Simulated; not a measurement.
# Cost against accuracy in the optics of BeH2O2 (model structure)

How far do the settings move the optical read-outs of BeH2O2 (model structure)? The structure is a model built here, which may or may not match a known phase.

Program: an electronic-structure code. Level of theory: DFT, PBE, plane-wave PAW, default files, scalar-relativistic, independent-particle optical response without local fields. Results are calculated unless marked as measured.

## Step 1: The structure

The cell holds 5 atoms: 2 O, 1 Be and 2 H. Its edges and angles: a = 2.796 Å, b = 2.796 Å, c = 30.782 Å, α = 90.0°, β = 90.0°, γ = 59.8°. All Mg replaced by Be in a single layer of MgH2O2. Vacuum lies along c. The height across the vacuum is the one that the program set for its solve, not the one typed.

## Step 2: Relaxation

Spectra hang on bond lengths, so the cell is first brought to its minimum.

This step: DFT, PBE, plane-wave PAW, default files, scalar-relativistic, relaxation.

The input, input.yaml:

```yaml
crystal:
  lattice:
    - [2.79624638, 0.0, 0.0]
    - [1.40738726, 2.4162481, 0.0]
    - [0.0, 0.0, 19.97103023]
  atoms:
    - { symbol: O, position: [0.0, 0.0, 0.54618657] }
    - { symbol: O, position: [0.65815421, 0.65815421, 0.45381343] }
    - { symbol: Be, position: [0.32734111, 0.33081311, 0.5] }
    - { symbol: H, position: [0.91421383, 0.07616783, 0.58740036] }
    - { symbol: H, position: [0.58198638, 0.74394038, 0.41259964] }
  periodic: [true, true, false]
kpoints:
  mp_grid: { grid: [11, 11, 1] }
scf:
  occupations: { method: fermi_dirac, width: 0.05 }
hamiltonian:
  xc: pbe
  pseudopotentials: { kind: paw }
output:
  forces: true
  stress: true
relax:
  f_tol: 0.02
  max_steps: 50
  cell: {}
```

Run with:

```
$ dft run input.yaml --threads 4 --pin off --max-ram 8192MiB --backend cpu --events-out ev --progress --plain --runs-dir out
```

Numbers of over 12 decimals in the logs are rounded to 6 here.

Log:

```text
[...]
cell:  # Å, volume = 203.9270 Å³
    - [2.765864, -0.00521597, 0]
    - [1.387588, 2.392620, 0]
    - [0, 0, 30.781901]
  atoms:
    - { symbol: O, position: [-0.036974, 0.028442, 0.354250] }
    - { symbol: O, position: [0.629713, 0.695128, 0.294541] }
    - { symbol: Be, position: [0.296486, 0.361668, 0.324396] }
    - { symbol: H, position: [0.962869, 0.028552, 0.385549] }
    - { symbol: H, position: [0.629602, 0.695286, 0.263243] }
[key lines of the parts left out:]
SCF converged after 5 iterations
Free energy (F): -1261.616118 eV
Fermi energy:    -2.270332 eV
P = ½ c Tr σ = -0.0173 N/m
```

Elapsed: 16 s, on 4 threads of Intel Xeon Platinum 8488C (Sapphire Rapids), shared host; peak memory 0.6 GiB.

With the open boundary the program solves in a cell lengthened to 30.8 Å along the normal; volumes below are of that cell.

Step by step:

```tsv
step	energy less that of the first step (eV)	largest force component (eV/Å)	volume (Å³)
1	0.0000	7.9490	207.98
2	-0.7921	1.3066	202.88
3	-0.8227	0.1632	204.83
4	-0.8311	0.3048	204.15
5	-0.8456	0.0165	203.84
6	-0.8456	0.0097	204.00
7	-0.8454	0.0475	204.20
8	-0.8455	0.0004	204.22
9*	-0.8420	0.0010	204.22
10	-0.8424	0.0017	203.93
11*	-0.8421	0.0016	203.93
```

Relaxation steps marked * repeat the geometry before them on a plane-wave basis chosen anew for their cell, so energy and pressure can jump there.

Forces are held to the 2 operations that the run works with; a distortion that breaks them can't arise in this run.

```tsv
cell as run	before	after	change
a (Å)	2.796	2.766	-1.1 %
b (Å)	2.796	2.766	-1.1 %
γ (°)	59.78	60.00	+0.4 %
```

The atoms that moved most (Å, along periodic axes as changes of fractional coordinates times the final cell, across vacuum about the mean position):

```tsv
atom	dx	dy	dz	length
H5	0.064	-0.117	-0.137	0.191
H4	0.069	-0.114	0.137	0.191
O2	-0.027	0.089	0.003	0.093
O1	-0.063	0.068	-0.003	0.093
Be3	-0.043	0.074	0.000	0.085
```

Final coordinates:

```xyz
5
Lattice="2.7659 -0.0052 0.0000 1.3876 2.3926 0.0000 0.0000 0.0000 30.7819" Properties=species:S:1:pos:R:3
O    -0.0628    0.0682   10.9045
O     2.7063    1.6599    9.0665
Be    1.3219    0.8638    9.9855
H     2.7028    0.0633   11.8679
H     2.7062    1.6603    8.1031
```

The relaxation ends with a largest force component of 0.0016 eV/Å.

## Step 3: Spectrum

With the density converged, the vertical transitions are summed over the zone.

This step: DFT, PBE, plane-wave PAW, default files, scalar-relativistic, independent-particle optical response without local fields.

The input, input.yaml:

```yaml
crystal:
  lattice:
    - [2.7658638927, -0.005215965, 0.0]
    - [1.387588221, 2.3926197375, 0.0]
    - [0.0, 0.0, 18.76]
  atoms:
    - { symbol: O, position: [-0.0369737388, 0.028441555, 0.5489856516] }
    - { symbol: O, position: [0.629712657, 0.6951279508, 0.4510143484] }
    - { symbol: Be, position: [0.2964858057, 0.3616684063, 0.5] }
    - { symbol: H, position: [0.9628686688, 0.0285520747, 0.6003413084] }
    - { symbol: H, position: [0.6296021373, 0.6952855432, 0.3996586916] }
kpoints:
  mp_grid: { grid: [11, 11, 1] }
scf:
  occupations: { method: fixed }
hamiltonian:
  xc: pbe
  pseudopotentials: { kind: paw }
output:
  optics:
    e_range: [0, 12]
    de: 0.05
    sigma: 0.1
    nscf_kmesh: { grid: [16, 16, 1] }
    bands: { spectra_wanted_up_to: 12 }
```

Log:

```text
[...]
Crystal: 5 atoms, lattice volume = 124.283 Å³
Basis set: ecut = 420 eV, 2439 PW (Γ)
Bands: 13, of which v1, the nominal top of the filled ones, is band 8 counted from 1 (7 counted from 0)
[...]
k-points: 36 of 121 (time reversal used)
[...]
SCF 1 converged in 9 iterations: F = -1261.616211 eV  dr2 = 1.11e-13
[...]
SCF converged after 9 iterations
Free energy (F): -1261.616211 eV
[...]
Fermi energy:    -1.752514 eV
[...]
(head of the table of spectra)
# eps_inf(xx yy zz) = 1.518238 1.518234 1.616315
# eps_inf_bands = all
# eps_inf_summed_bands(xx yy zz) = 1.457648 1.457644 1.561823
# eps_inf_completed(xx yy zz) = 1.518238 1.518234 1.616315
# k_sum = mesh_cells
# eps2_relative_error = 0.0015
# eps_inf_relative_error = 0.0059
# f_sum_n_eff(xx yy zz) = 7.044082 7.044599 8.501041 of n_electrons = 16.000000
# f_sum_n_eff_momentum_only(xx yy zz) = 7.628433 7.629306 9.191877
# n_bands = 28
# n_bands_set_by = photon_energy
# valid_up_to_ev = 16.382333
# evaluated_top_ev = 42.650000
# all_electron_strengths = true
# band_completion = completed
# lanczos_steps = 9
# wanted_up_to_ev = 12.000000
# change_inside_cells = 0.0006 (estimated)
```

The job ended after 10 s (4 threads; peak memory 0.84 GiB; 38 s of CPU time).

Numbers from this step:

* static polarisability along x: 0.7737 Å
* onset (0.5 % absorbance, or the direct gap if higher): 2.526 eV
* strongest absorbance peak: 11.35 eV
* peak absorbance: 6.855 %
* least direct gap on the mesh: 2.526 eV
* bands summed: 28
* spectra valid up to: 16.38 eV
* program's estimate of the k-sum error in Im epsilon: 0.15 %
* electrons in the f-sum: 7.044

Absorbance of the free sheet, E ∥ x or y against photon energy; read off at these points:

photon energy (eV), absorbance of the free sheet, E ∥ x or y (%) and a bar:
```
     2.00       0.00 
     2.50       0.39 ##
     3.00       0.53 ##
     3.50       0.45 ##
     4.00       0.49 ##
     4.50       0.39 ##
     5.00       0.41 ##
     5.50       0.43 ##
     6.00       0.77 ###
     6.50       0.70 ###
     7.00       0.70 ###
     7.50       1.01 ####
     8.00       1.17 #####
     8.50       1.29 ######
     9.00       1.70 #######
     9.50       3.64 ################
    10.00       4.05 ##################
    10.50       4.03 ##################
    11.00       4.49 ####################
    11.35       6.85 ##############################
    11.50       6.41 ############################
    12.00       6.74 ##############################
```

The absorbance of the free sheet, E ∥ x or y has its highest peak at 11.3 eV. 

## Step 4: Line width, 0.2 eV

The broadening is typed; it stands in for lifetimes and for the finite mesh, and it sets peak heights.

Edit input.yaml of step 3 so:

```diff
@@ -22,3 +22,3 @@
     de: 0.05
-    sigma: 0.1
+    sigma: 0.2
     nscf_kmesh: { grid: [16, 16, 1] }
```

Log:

```text
[...]
Crystal: 5 atoms, lattice volume = 124.283 Å³
Basis set: ecut = 420 eV, 2439 PW (Γ)
Bands: 13, of which v1, the nominal top of the filled ones, is band 8 counted from 1 (7 counted from 0)
[...]
k-points: 36 of 121 (time reversal used)
[...]
SCF 1 converged in 9 iterations: F = -1261.616211 eV  dr2 = 1.11e-13
[...]
SCF converged after 9 iterations
Free energy (F): -1261.616211 eV
[...]
Fermi energy:    -1.752514 eV
[...]
(head of the table of spectra)
# eps_inf(xx yy zz) = 1.518944 1.518929 1.616705
# eps_inf_bands = all
# eps_inf_summed_bands(xx yy zz) = 1.461110 1.461093 1.565135
# eps_inf_completed(xx yy zz) = 1.518944 1.518929 1.616705
# k_sum = mesh_cells
# eps2_relative_error = 0.0007
# eps_inf_relative_error = 0.0056
# f_sum_n_eff(xx yy zz) = 7.186402 7.186479 8.637193 of n_electrons = 16.000000
# f_sum_n_eff_momentum_only(xx yy zz) = 7.745919 7.745781 9.297138
# n_bands = 29
# n_bands_set_by = photon_energy
# valid_up_to_ev = 16.746374
# evaluated_top_ev = 45.450000
# all_electron_strengths = true
# band_completion = completed
# lanczos_steps = 9
# wanted_up_to_ev = 12.000000
# change_inside_cells = 0.0006 (estimated)
```

Wall time 9.6 s (4 threads); peak memory 0.8 GiB; 36 s of CPU time.

This step gave:

```
static polarisability along x                         : 0.7747 Å
onset (0.5 % absorbance, or the direct gap if higher) : 2.559 eV
bands summed                                          : 29
spectra valid up to                                   : 16.75 eV
program's estimate of the k-sum error in Im epsilon   : 0.07 %
electrons in the f-sum                                : 7.186
```

The runs together. Table of absorbance of the free sheet by photon energy; read off at these points:

```tsv
photon energy (eV)	base run (%)	line width, 0.2 eV (%)
2.000	0	9.6e-5
2.250	5.9e-5	0.0249
2.500	0.389	0.379
2.750	0.650	0.643
3.000	0.535	0.540
3.250	0.497	0.495
3.500	0.446	0.450
3.750	0.411	0.439
4.000	0.491	0.475
4.250	0.426	0.431
4.500	0.394	0.397
4.750	0.381	0.389
5.000	0.407	0.410
5.250	0.446	0.438
5.500	0.435	0.486
5.750	0.858	0.746
6.000	0.771	0.781
6.250	0.724	0.727
6.500	0.703	0.705
6.750	0.695	0.697
7.000	0.703	0.708
7.250	0.767	0.794
7.500	1.01	1.05
7.750	1.47	1.33
8.000	1.17	1.19
8.250	1.05	1.08
8.500	1.29	1.37
8.750	1.76	1.73
9.000	1.70	1.77
9.250	2.16	2.24
9.500	3.64	3.42
9.750	4.20	4.12
10.000	4.05	4.07
10.250	3.97	3.99
10.500	4.03	4.05
10.750	4.25	4.25
11.000	4.49	4.61
11.250	6.15	5.91
11.350	6.85	6.36
11.500	6.41	6.45
11.750	6.34	6.41
12.000	6.74	6.71
```

The static polarisability hardly moves (0.7737 to 0.7747 Å), the least direct gap stays at 2.53 eV and the onset goes from 2.53 to 2.56 eV, at about the same cost.

## Step 5: Sum at the mesh points, 15×15×1

How good is the plain sum over mesh points?

Edit input.yaml of step 4 so:

```diff
@@ -22,4 +22,5 @@
     de: 0.05
-    sigma: 0.2
-    nscf_kmesh: { grid: [16, 16, 1] }
+    sigma: 0.1
+    nscf_kmesh: { grid: [15, 15, 1] }
+    kdotp_interpolation: "off"
     bands: { spectra_wanted_up_to: 12 }
```

Log:

```text
[...]
Crystal: 5 atoms, lattice volume = 124.283 Å³
Basis set: ecut = 420 eV, 2439 PW (Γ)
Bands: 13, of which v1, the nominal top of the filled ones, is band 8 counted from 1 (7 counted from 0)
[...]
k-points: 36 of 121 (time reversal used)
[...]
SCF 1 converged in 9 iterations: F = -1261.616211 eV  dr2 = 1.11e-13
[...]
SCF converged after 9 iterations
Free energy (F): -1261.616211 eV
[...]
Fermi energy:    -1.752514 eV
[...]
(head of the table of spectra)
# eps_inf(xx yy zz) = 1.518614 1.518599 1.616610
# eps_inf_bands = all
# eps_inf_summed_bands(xx yy zz) = 1.457837 1.457840 1.562034
# eps_inf_completed(xx yy zz) = 1.518614 1.518599 1.616610
# k_sum = mesh_points (output.optics.kdotp_interpolation: off)
# eps_inf_relative_error = 0.0022
# f_sum_n_eff(xx yy zz) = 7.055627 7.056227 8.508674 of n_electrons = 16.000000
# f_sum_n_eff_momentum_only(xx yy zz) = 7.639107 7.639978 9.199233
# n_bands = 28
# n_bands_set_by = photon_energy
# valid_up_to_ev = 16.488711
# evaluated_top_ev = 42.400000
# all_electron_strengths = true
# band_completion = completed
# lanczos_steps = 9
# wanted_up_to_ev = 12.000000
```

It took 5.9 s on 4 threads; peak memory 0.61 GiB.

This step gave:

```
static polarisability along x : 0.7742 Å
bands summed                  : 28
spectra valid up to           : 16.49 eV
electrons in the f-sum        : 7.056
```

The sum runs over mesh points 0.17 Å⁻¹ apart with no interpolation, so peaks are partly noise of the mesh and static values carry its error.

The absorbance of the free sheet has structure finer than the step of the table below, so its rows give means over 0.25 eV, whole bins alone (the curve runs from 0 to 12 eV). Peaks (eV: height): base run 11.350: 6.85; sum at the mesh points, 15×15×1 6.000: 1.47, 9.450: 4.04, 9.950: 6.77, 10.650: 6.17, 11.050: 5.93, 11.300: 8.09, 11.850: 9.24.

The runs together. Absorbance of the free sheet against photon energy; means over each step:

```tsv
photon energy (eV)	base run (%)	sum at the mesh points, 15×15×1 (%)
2.00	0	0
2.25	0.00358	0.00496
2.50	0.401	0.419
2.75	0.662	0.621
3.00	0.533	0.576
3.25	0.495	0.364
3.50	0.447	0.698
3.75	0.431	0.168
4.00	0.485	0.530
4.25	0.427	0.734
4.50	0.395	0.0793
4.75	0.386	0.261
5.00	0.409	0.686
5.25	0.441	0.538
5.50	0.457	0.240
5.75	0.784	0.516
6.00	0.777	1.20
6.25	0.725	0.815
6.50	0.703	0.600
6.75	0.696	0.363
7.00	0.704	0.691
7.25	0.782	1.23
7.50	1.04	1.18
7.75	1.38	0.703
8.00	1.18	1.35
8.25	1.05	1.30
8.50	1.36	1.33
8.75	1.76	1.82
9.00	1.74	1.59
9.25	2.18	2.00
9.50	3.49	3.46
9.75	4.17	4.36
10.00	4.07	5.14
10.25	3.98	1.94
10.50	4.04	4.29
10.75	4.25	5.05
11.00	4.53	4.85
11.25	6.00	6.60
11.50	6.46	4.00
11.75	6.37	6.83
```

The static polarisability stays at 0.774 Å and the least direct gap stays at 2.53 eV, in 57 % of the base run's time.

## Step 6: Runs side by side

Times are for 4 threads of Intel Xeon Platinum 8488C (Sapphire Rapids), shared host. The series side by side:

```tsv
no.	run	static polarisability along x (Å)	least direct gap on the mesh (eV)	time	memory (GiB)
1	spectrum	0.7737	2.526	10 s	0.84
2	line width, 0.2 eV	0.7747	2.526	9.6 s	0.80
3	sum at the mesh points, 15×15×1 (k not converged)	0.7742	2.526	5.9 s	0.61
```

## Step 7: Summary of results

| Property | Result |
| --- | --- |
| static polarisability along x | 0.774 Å |
| onset (0.5 % absorbance, or the direct gap if higher) | 2.53 eV |
| strongest absorbance peak | 11.4 eV |
| peak absorbance | 6.85 % |

In words: The static polarisability changes by under 1 % in “line width, 0.2 eV” and “sum at the mesh points, 15×15×1”. In the base run the highest peak of the absorbance is 6.9 % of normally incident light, at 11.35 eV (E ∥ x, up to 12 eV). Excitons and phonon-assisted transitions are missing, and so are local fields; PBE gaps are as a rule too small, which pulls the onset down and the polarisability up. In the base run ε includes the program's bounded estimate of what the bands above those summed add. In the base run the cell is 18.8 Å high, and the in-plane polarisability is (ε − 1) times that height over 4π; a run in another cell uses its own height.

[Logs are printed without paths, hosts, clocks, repeated set-up lines and the standing remarks that a program may print on its own settings, such as how far it seeks lower states.]

[Hosts, paths, dates, database ids (printed as entryN), source tags and the programs' standing remarks are cut or masked in the printed files.]
